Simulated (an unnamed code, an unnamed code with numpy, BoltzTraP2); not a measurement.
## Carriers in WS2 (Tungstenite)

Aim: where do the bands of WS2 (Tungstenite) have their extrema, how heavy are electrons and holes, and what Seebeck coefficient follows?

Calculated with the unnamed code; DFT PBEsol, scalar-relativistic, plane waves, PAW.

The database entry behind the starting cell differs from later determinations by our own check (an axis about 1.4 % long against later determinations), so it need not match the best structure at ambient conditions.

## Step 1: The starting structure

Symmetry: P6_3/mmc, No. 194, hexagonal system. Conventional cell: a = 3.180 Å, b = 3.180 Å, c = 12.500 Å, α = 90.00°, β = 90.00°, γ = 120.00°. Nearest to W lie 6 S at 2.41 Å. S has 3 W at 2.41 Å nearest. Farther neighbours and most contacts between anions are not listed.

## Step 2: A first look on a coarse mesh

A cheap first run: it tells metal from semiconductor and sets the mesh and the occupations of what follows.

input.yaml reads:

```yaml
crystal:
  lattice:
    - [3.18, 0.0, 0.0]
    - [-1.59, 2.753961, 0.0]
    - [0.0, 0.0, 12.5]
  atoms:
    - { symbol: W, position: [0.333333, 0.666667, 0.25] }
    - { symbol: W, position: [0.666667, 0.333333, 0.75] }
    - { symbol: S, position: [0.333333, 0.666667, 0.625] }
    - { symbol: S, position: [0.666667, 0.333333, 0.125] }
    - { symbol: S, position: [0.333333, 0.666667, 0.875] }
    - { symbol: S, position: [0.666667, 0.333333, 0.375] }
kpoints:
  mp_grid: { grid: [6, 6, 2] }
hamiltonian:
  xc: pbesol
scf:
  occupations: { method: gaussian, width: 0.05 }
output:
  forces: true
  stress: true
  eigenvalues: true
```

Launch:

```console
$ dft run input.yaml --threads 4 --pin off --max-ram 16384MiB --backend cpu --events-out ev --progress --plain --runs-dir out
```

Planned after this: the cell as tabulated; bands over the whole zone; search between mesh points; curvature at the band edges; boltzmann transport at constant relaxation time; the same bands in BoltzTraP2; transport again, with the gap or the interpolation changed.

**Question.** What will these runs give for the conduction-band minimum?

WS2 (Tungstenite) has an indirect gap of 1.00 eV at this level, from Γ to Γ–K at 0.52, with conductivity masses of 0.55 mₑ (from the curvature) for electrons and 0.68 mₑ for holes. The conduction valley is nearly isotropic. A second conduction valley lies only 0.096 eV higher and fills at high doping or temperature.

| Property | Result |
| --- | --- |
| gap | 1.002 eV, indirect |
| valence-band maximum | Γ |
| conduction-band minimum | Γ–K at 0.52 |
| electron masses (mₑ) | 0.516, 0.537, 0.591 |
| electron valleys | 6 |
| hole masses (mₑ) | 0.622, 0.622, 0.822 |
| Seebeck coefficient at 300 K, n-type 1e19 cm⁻³ (x, y, z) | -400, -400, -408 µV/K |
| Seebeck coefficient at 300 K, p-type 1e19 cm⁻³ (x, y, z) | 251, 251, 274 µV/K |

At 1e20 cm⁻³ and 300 K the power factor over τ is larger for electrons, by a factor of 6.7; equal relaxation times are assumed, which favours heavy bands. At low doping and high temperature, carriers excited across this gap cut the Seebeck coefficient and raise the Lorenz number. BoltzTraP2 and the finer own interpolation differ by 1 µV/K in the median over 32 shared points, 10 at most. Between 1e17 and 1e18 cm⁻³ the Seebeck coefficient of holes falls by 198 µV/K, the (k/e) ln 10 = 198 µV/K a decade of a non-degenerate gas. The order of the valleys is fragile: by their volume potentials in PBEsol the K valley drops below the Γ–K at 0.52 valley at a volume change of about +1.3 %. Semilocal functionals usually give gaps that are too small, and light masses that are too light along with them. Spin–orbit coupling is left out, which can shift and split bands of the heavier elements. The cell is held at the given size, where this functional leaves a pressure of -1.9 GPa; gaps, masses and elastic constants belong to that cell. If the crystal is layered, the relaxed spacing and all that follows from it lack the dispersion forces that bind the layers.

Wall times in the study that this comes from, which may hold more runs than are used here (PBEsol, WS2, 6 atoms), all on 4 threads of AMD EPYC 9R45 (Zen 5), shared host:

| program | run | k-mesh | cutoff | dense mesh | runs | wall time |
| --- | --- | --- | --- | --- | --- | --- |
| unnamed code | SCF | 6×6×2 | 420 eV | – | 1 | 5.8 s |
| unnamed code | relaxation of atoms | 12×12×4 | 420 eV | – | 1 | 3.8 s |
| unnamed code | SCF, dense-mesh levels and bands, from a saved state | 12×12×4 | 420 eV | 18×18×4 | 1 | 3.1 s |
| unnamed code | SCF and states at listed k-points, from a saved state | 12×12×4 | 420 eV | – | 3 | 1.4 to 3.5 s each |
| BoltzTraP2 | BoltzTraP2 interpolation and integration | – | – | 18×18×4 | 1 | 3.5 s |

Each time is that of one step. Some steps read the files of earlier runs, which need not all be listed here.

[Launcher and loader lines and one remark on files are left out of these logs.]

[Logs are printed without paths, hosts, clocks, repeated set-up lines and the standing remarks that a program may print on its own settings, such as how far it seeks lower states.]

[Hosts, paths, dates, database ids (printed as entryN), source tags and the programs' standing remarks are cut or masked in the printed files.]
